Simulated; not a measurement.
# The (100) face of fcc Au (8-atom slab): surface electronic structure, part 2 of 2

Aim: the bands that angle-resolved photoemission would see on the (100) face of fcc Au (8-atom slab), and the vacuum level. Spin–orbit coupling is left out of the bands unless a step names it.

DFT, PBEsol, plane-wave PAW, default files, scalar-relativistic.

So far, work function, upper face (eV): step 2 (relaxation) 5.18.

### Step 3. Bands by layer (continued)

A(k,E), top over k along the path and E. Zero: Fermi level.

Ten even steps from '_' (0.04 eV⁻¹) to '@' (3.37 eV⁻¹), each cell a mean:
```
....__________________..::::::..____......______________..::
__________________..__..______..____....____________..__..__
....________________________..______....__________..________
______________....______..__..______....________....____....
____..________....______....::______....________..________..
________________________::==....____....__________________--
____....________________::--::..__..__..__________________::
::..__......__......__..::::::......____......__......__..::
++--::......::::::......::....::::......::....::::::....::::
****==----==**%%##++++**====----==============**%%##++++**==
**%%%%====**##********##****##****##******++**##**##****##**
++++@@%%**************++====++++##@@**++++**************====
::--==@@%%**########**====--==++##++##**++**##########**==--
::::::==%%**++++++++##******++**==----**####**++++++++##****
....----**##**==++**%%@@######++==--====++####++==++**@@@@##
::::--++====++====++****##%%##++++==--==++++++++==++++++**##
----==++##==::::::----------==++++++++++++++==::::::--------
++++++****++::::::::::::::::::==++++++++====--::::::::::::::
++++++==::====----==----::::::--++++++++----====----==----::
++==::......--++==--::::::------::::::::::::..--++==::::::::
::..____..............::::::::__________................::::
________....__....__....__________________..........__....__
```
Columns: k along the path (Å⁻¹) from 0 to 6.17 (not evenly spaced); rows upwards: E (eV) from -7.7 to 2.76.

A(k,E), middle over k along the path and E. Zero: Fermi level.

Ten even steps from '_' (0.04 eV⁻¹) to '@' (5.14 eV⁻¹), each cell a mean:
```
....__________________________..____......__________________
______________________..______..____....________________..__
....__________________________..____....____________________
..__________________________..________..____________________
________________________..__..______....________________....
________________________......______....__________________..
____....________________--==..____________________________--
________..____....______::--::....__......______....____..::
--......................::....::............................
@@##--::::::--==--------------------====--::::--==------==--
++##**--::--++**++====++++++==++++++++==++==--++**++====++++
====##++--++******++++======--::==**--::--==++******++++====
--==++%%**++########====--------++++==----++**##**####====--
::::--==%%**++**++++==++====++====--++++==++++++**++====++==
....::--==##**++++**@@##++++++**==--++******##**++++**@@##++
..::::====++**++**##@@@@@@@@%%**++----++####****++**##@@@@@@
::::--**##==------==++****####**====--==****++------==++****
::--++**%%==::::::::--::::::--++++++====++++--::::::::--::::
==++**##====::::::--::..::::::==####**++------::::::--::..::
####++::::--==--------::::::--++==++****==::--==------::::::
++--::::....::----::::------==::........::::..--==--::::----
..______..__..........--::::..____________..............--::
```
Columns: k along the path (Å⁻¹) from 0 to 6.17 (not evenly spaced); rows upwards: E (eV) from -7.7 to 2.76.

Peaks of A(k,E) at the labelled points: for each region the eleven nearest the zero at most, each over 6 % of that point's highest, and the highest may be left out; weight and spread sum the levels within three half widths or 0.3 eV, so near peaks share levels. Peaks of the spectral function, the first 40 of 155 rows:

```csv
point,weight on,E (eV),A (1/eV),weight near the peak,rms spread of levels (eV)
"(½,0)",total,-5.6,5.869,6,0.273
"(½,0)",total,-5.24,4.983,4,0.181
"(½,0)",total,-4.42,4.081,2,0
"(½,0)",total,-3.48,4.753,4,0.201
"(½,0)",total,-3.08,5.423,8,0.379
"(½,0)",total,-2.58,8.62,10,0.381
"(½,0)",total,-1.88,10.23,12,0.243
"(½,0)",total,-1.58,12.25,12,0.296
"(½,0)",total,-1.1,5.182,8,0.225
"(½,0)",total,1.48,3.436,2,0
"(½,0)",total,2.6,3.43,2,0
"(½,0)",top,-6.32,2.045,2.27,0.299
"(½,0)",top,-5.86,1.885,2.418,0.317
"(½,0)",top,-5.6,2.032,1.985,0.253
"(½,0)",top,-4.42,0.968,0.457,0
"(½,0)",top,-3.48,1.246,0.822,0.184
"(½,0)",top,-2.58,2.583,2.723,0.319
"(½,0)",top,-2,2.401,3.331,0.378
"(½,0)",top,-1.56,2.353,2.905,0.359
"(½,0)",top,-1.06,1.991,2,0.248
"(½,0)",top,1.48,0.612,0.338,0
"(½,0)",top,2.6,1.052,0.624,0
"(½,0)",middle,-6.68,4.182,4.671,0.275
"(½,0)",middle,-6.32,3.381,3.994,0.289
"(½,0)",middle,-5.22,1.709,0.998,0.148
"(½,0)",middle,-4.42,1.415,0.686,0
"(½,0)",middle,-3.46,1.797,1.821,0.196
"(½,0)",middle,-3.1,2.489,2.885,0.351
"(½,0)",middle,-2.6,2.546,2.612,0.334
"(½,0)",middle,-1.6,5.594,4.965,0.209
"(½,0)",middle,1.48,1.691,1.015,0
"(½,0)",middle,2.6,0.855,0.473,0
Γ,total,-6.54,6.928,7,0.28
Γ,total,-5.86,3.347,3,0.321
Γ,total,-5.42,3.423,3,0.319
Γ,total,-4.62,7.838,7,0.24
Γ,total,-3.88,8.468,10,0.353
Γ,total,-3.4,9.495,13,0.385
Γ,total,-2.86,10.5,15,0.406
Γ,total,-2.28,9.247,13,0.389
```

The DOS has structure finer than the step of the table below, so its rows give means over 0.5 eV, whole bins alone (the curve runs from -11.6 to 4.88 eV). Peaks (eV: height): total -5.83: 13.3, -4.42: 22.0, -3.23: 17.7, -1.93: 20.9; Au 5d -5.83: 12.0, -4.33: 20.9, -3.23: 16.9, -1.93: 20.2; Au 6s -6.92: 2.26, -4.42: 0.820, 1.07: 1.25, 2.77: 1.99; Au 6p* 1.38: 1.02, 2.08: 1.15, 3.08: 1.20, 4.58: 2.00.

* holds the states left over by the projection beside any projected weight of its own. Table of DOS by E, zero at the Fermi level; means over each step; values in states/eV/cell:

```csv
E (eV),total,Au 5d,Au 6s,Au 6p*
-10.5,0,0,0,0
-10.0,0.0436,4.2e-5,0.0433,2.4e-4
-9.5,0.300,0.00132,0.296,0.00221
-9.0,0.572,0.00914,0.557,0.00580
-8.5,0.840,0.0372,0.792,0.0106
-8.0,1.16,0.121,1.03,0.0159
-7.5,2.32,0.747,1.54,0.0266
-7.0,5.86,3.65,2.16,0.0443
-6.5,11.3,9.13,2.07,0.0742
-6.0,12.7,11.3,1.30,0.114
-5.5,11.6,10.9,0.524,0.158
-5.0,14.8,14.1,0.526,0.192
-4.5,19.5,18.5,0.740,0.293
-4.0,15.5,14.6,0.623,0.279
-3.5,16.0,15.2,0.489,0.234
-3.0,15.8,15.2,0.469,0.204
-2.5,16.5,15.8,0.488,0.160
-2.0,19.0,18.4,0.541,0.106
-1.5,6.31,5.46,0.735,0.108
-1.0,2.56,1.44,0.930,0.194
-0.5,2.23,0.919,0.982,0.331
0.0,2.36,0.798,1.10,0.461
0.5,2.24,0.590,1.10,0.547
1.0,2.47,0.513,1.18,0.772
1.5,2.19,0.352,1.02,0.812
2.0,2.40,0.315,1.11,0.982
2.5,2.63,0.310,1.42,0.899
3.0,3.15,0.318,1.76,1.07
3.5,2.19,0.162,1.09,0.938
4.0,2.66,0.178,0.868,1.61
4.5,2.45,0.110,0.552,1.79
```

This run's widths, added to any smearing of the DOS itself: Gaussian 0.1 eV, Lorentzian 0.1 eV plus 0.03 an eV of depth. Table of intensity by binding energy, zero at the Fermi level; values in % of the maximum within 13 eV:

```csv
binding energy (eV),21.2 eV,60 eV,1486.7 eV,5414.7 eV,5950 eV
-1,0.771,0.764,0.776,0.785,0.787
0,3.94,3.68,4.19,4.66,4.74
1,11.6,11.5,12.0,12.6,12.7
2,99.1,99.2,98.7,98.4,98.3
3,84.1,86.3,83.3,82.9,82.9
4,80.8,81.0,80.5,80.4,80.4
5,75.0,70.7,75.7,75.8,75.8
6,57.8,53.9,58.9,59.6,59.7
7,21.5,18.2,23.0,24.5,24.7
8,3.06,2.64,3.60,4.37,4.51
9,1.15,1.01,1.43,1.84,1.91
10,0.611,0.561,0.670,0.752,0.766
11,0.402,0.376,0.418,0.437,0.441
```

Maxima picked by a test of local sharpness, so broad peaks and shoulders can be missing; peaks within 0.45 eV of a curve's cut are left out. Valence peaks, by row:

```csv
photon energy (eV),binding energy (eV),height (% of the maximum within 13 eV),main shell,its share (%)
21.2,5.85,59.31,Au 5d,99.62
21.2,4.35,99.44,Au 5d,99.77
21.2,3.25,88.19,Au 5d,99.8
21.2,2,100,Au 5d,99.87
60,5.85,55.69,Au 5d,99.89
60,4.35,95.64,Au 5d,99.95
60,3.25,89.99,Au 5d,99.96
60,2,100,Au 5d,99.97
1487,5.85,60.25,Au 5d,98.77
1487,4.35,100,Au 5d,99.47
1487,3.25,87.47,Au 5d,99.55
1487,2,99.63,Au 5d,99.62
5415,5.85,60.8,Au 5d,97.39
5415,4.35,100,Au 5d,98.85
5415,3.25,87.11,Au 5d,99.03
5415,2,99.24,Au 5d,99.19
5950,5.85,60.89,Au 5d,97.14
5950,4.35,100,Au 5d,98.75
5950,3.25,87.09,Au 5d,98.94
5950,2,99.2,Au 5d,99.11
```

The planar mean, electrostatic potential oscillates, so the rows of the table below give means over windows of 2.1 Å about each position, cut where the curve ends. Its maxima inside the range that stand out by 2 % of the span (Å: eV): 9.0: -1.55, 11.1: -1.43, 13.0: -1.54, 15.1: -1.58, 17.2: -1.54, 19.2: -1.43, 21.3: -1.55. Its minima: 8.0: -14.0, 9.9: -14.4, 12.0: -14.4, 14.1: -14.4, 16.1: -14.4, 18.2: -14.4, 20.3: -14.4, 22.3: -14.0.

From the Fermi level. Table of planar mean, electrostatic potential by z; means over each step:

```csv
z (Å),"planar mean, electrostatic potential (eV)"
1.05,5.22
3.15,5.22
5.25,5.14
7.35,-5.01
9.45,-8.73
11.55,-8.61
13.65,-8.62
15.75,-8.67
17.85,-8.54
19.95,-8.51
22.05,-8.04
24.15,4.25
26.25,5.22
28.35,5.22
```

Shapes are the site's partial DOS without matrix elements, which overweights lines from ligand s bands. The intensity, Au L-beta5 by emission energy less the core level's binding energy, zero at the Fermi level; read off at these points:

```csv
emission energy less the core level's binding energy (eV),"intensity, Au L-beta5 (% of the unpolarised maximum)"
-11.50,16.5
-11.00,18.8
-10.50,21.5
-10.00,24.9
-9.50,28.9
-9.00,33.8
-8.50,39.7
-8.00,46.6
-7.50,54.5
-7.00,63.0
-6.50,71.8
-6.00,80.2
-5.50,87.7
-5.00,93.8
-4.50,97.9
-4.00,99.9
-3.82,100.0
-3.50,99.4
-3.00,96.5
-2.50,91.2
-2.00,83.9
-1.50,75.1
-1.00,65.7
-0.50,56.5
0.00,48.1
0.50,40.8
1.00,34.6
```

Recipe: projected DOS times atomic cross section and asymmetry factor (unpolarised light, 60° from the beam), occupied states only, Fermi edge at 300 K, a Lorentzian width of 0.1 eV growing by 0.03 eV per eV of binding energy, and a resolution of 0.1 eV. Each atom is damped by exp[−depth/(λ cos θ)], θ = 0° from the normal, λ from the universal curve. Curves are cut 10 eV under the photon energy, above any shell that the free atom's threshold puts out of reach, or at the lower edge of the window: 11.2 eV at 21.2 eV, 11.7 eV at 60 eV, 11.7 eV at 1486.7 eV, 11.7 eV at 5414.7 eV and 11.7 eV at 5950 eV. A star in tables and legends marks shells that hold the states left over by the projection (1.4 % of the filled ones), a stand-in for orbitals that the files don't project on. Matrix elements of the solid and inelastic losses aren't modelled, nor non-dipole terms, which matter above 3 keV.

Share of each shell in the spectrum's area (%), by photon energy:

```csv
shell,21.2 eV,60 eV,1486.7 eV,5414.7 eV,5950 eV
Au 6s,0.3,0.1,1.3,2.8,3.0
Au 5d,99.6,99.9,98.7,97.1,96.8
```

Cross sections used, in Mb an electron:

```csv
shell,21.2 eV,60 eV,1486.7 eV,5414.7 eV,5950 eV
Au 6s,0.081,0.010,2.8e-4,3.0e-5,2.6e-5
Au 5d,3.0,1.3,0.0024,1.2e-4,9.5e-5
```

Regions along c: top from 19.2 to 26.3 Å, middle from 12.1 to 18.2 Å.

States with weight above 0.08 nearest the zero at (½,0) of the zone, within the window kept, -8.0 to 2.8 eV (levels that the program groups as degenerate share a row):

```csv
E (eV),"weight, total","weight, top","weight, middle"
-2.57,2.00,0.71,0.42
-2.19,2.00,0.72,0.43
-1.99,2.00,0.49,0.73
-1.86,2.00,0.42,0.87
-1.59,2.00,0.00,2.00
-1.57,2.00,0.00,0.93
-1.54,2.00,1.00,0.00
-1.05,2.00,1.00,0.00
1.47,2.00,0.34,1.01
2.60,2.00,0.62,0.47
```

States with weight above 0.08 nearest the zero at Γ of the zone, within the window kept, -8.0 to 2.8 eV (levels that the program groups as degenerate share a row):

```csv
E (eV),"weight, total","weight, top","weight, middle"
-2.28,2.00,0.54,0.84
-2.28,1.00,0.15,0.39
-2.07,1.00,0.07,0.71
-1.84,2.00,0.80,0.24
-1.81,1.00,0.48,0.03
-1.81,1.00,0.46,0.06
-1.63,2.00,0.46,0.82
-1.18,1.00,0.25,0.45
0.54,1.00,0.41,0.09
1.19,1.00,0.33,0.24
```

States with weight above 0.08 nearest the zero at (0,½) of the zone, within the window kept, -8.0 to 2.8 eV (levels that the program groups as degenerate share a row):

```csv
E (eV),"weight, total","weight, top","weight, middle"
-2.86,2.00,0.63,0.59
-2.40,2.00,0.49,0.87
-2.06,2.00,0.45,0.80
-2.06,2.00,0.72,0.39
-1.91,2.00,0.60,0.57
-0.65,2.00,0.34,0.96
-0.31,2.00,0.19,1.47
-0.13,2.00,0.55,0.41
0.15,2.00,0.99,0.01
2.52,2.00,0.88,0.13
```

States with weight above 0.08 nearest the zero at (½,½) of the zone, within the window kept, -8.0 to 2.8 eV (levels that the program groups as degenerate share a row):

```csv
E (eV),"weight, total","weight, top","weight, middle"
-2.86,2.00,0.63,0.59
-2.40,2.00,0.49,0.87
-2.06,2.00,0.45,0.80
-2.06,2.00,0.72,0.39
-1.91,2.00,0.60,0.57
-0.65,2.00,0.34,0.96
-0.31,2.00,0.19,1.47
-0.13,2.00,0.55,0.41
0.15,2.00,0.99,0.01
2.52,2.00,0.88,0.13
```

The largest force component on a free atom is 0.011 eV/Å, so the atoms are at rest for these settings too. The work function differs by 0.04 eV from that of the relaxation's coarser mesh, a measure of the mesh error. At the Fermi level the DOS is 2.54 states/eV a cell.

### Step 4. Outcome

```yaml
work_function: 5.22 eV
au_5d_centre_of_the_filled_part_above_minus_10_ev_from_the_plotted_curve_middle: -4.15 eV
au_5d_centre_of_the_filled_part_above_minus_10_ev_from_the_plotted_curve_layer_1: -3.48 eV
au_5d_centre_of_the_filled_part_above_minus_10_ev_from_the_plotted_curve_layer_3: -4.12 eV
```

What this shows: The Fermi level of the (100) face of fcc Au (8-atom slab) lies 5.22 eV below the vacuum. Only the strongest levels a point were stored, too few to count surface states. At 21.2 eV the valence spectrum has its highest listed peaks within 10.8 eV at 2.0 eV (Au 5d), 3.2 eV (Au 5d), 4.3 eV (Au 5d) and 5.8 eV (Au 5d). At 1486.7 eV the valence spectrum has its highest listed peaks within 11.2 eV at 2.0 eV (Au 5d), 3.2 eV (Au 5d), 4.3 eV (Au 5d) and 5.8 eV (Au 5d). The shell named is the one with most of the intensity, cross sections included, not always the one with most states there. Small or evenly spaced maxima in the DOS and spectra can be ripples of the k-mesh or the slab's few quantum-well levels. Spin–orbit coupling is left out, which matters for the heavy atoms here.

What the underlying runs cost (PBEsol, Au, 8 atoms, cutoff 420 eV), all on 4 threads of Arm Neoverse V2, shared host:

| run | k-mesh | wall time |
| --- | --- | --- |
| relaxation of atoms | 14×14×1 | 25 s |
| SCF, states at listed k-points, fields at the nuclei and DOS | 18×18×1 | 27 s |

[Logs are printed without paths, hosts, clocks, repeated set-up lines and the standing remarks that a program may print on its own settings, such as how far it seeks lower states.]

[Hosts, paths, dates, database ids (printed as entryN), source tags and the programs' standing remarks are cut or masked in the printed files.]

[Maps of the electrostatic potential energy from the program leave out the sawtooth potential of an applied field or a dipole correction, so their vacuum need not be flat; work functions include it.]
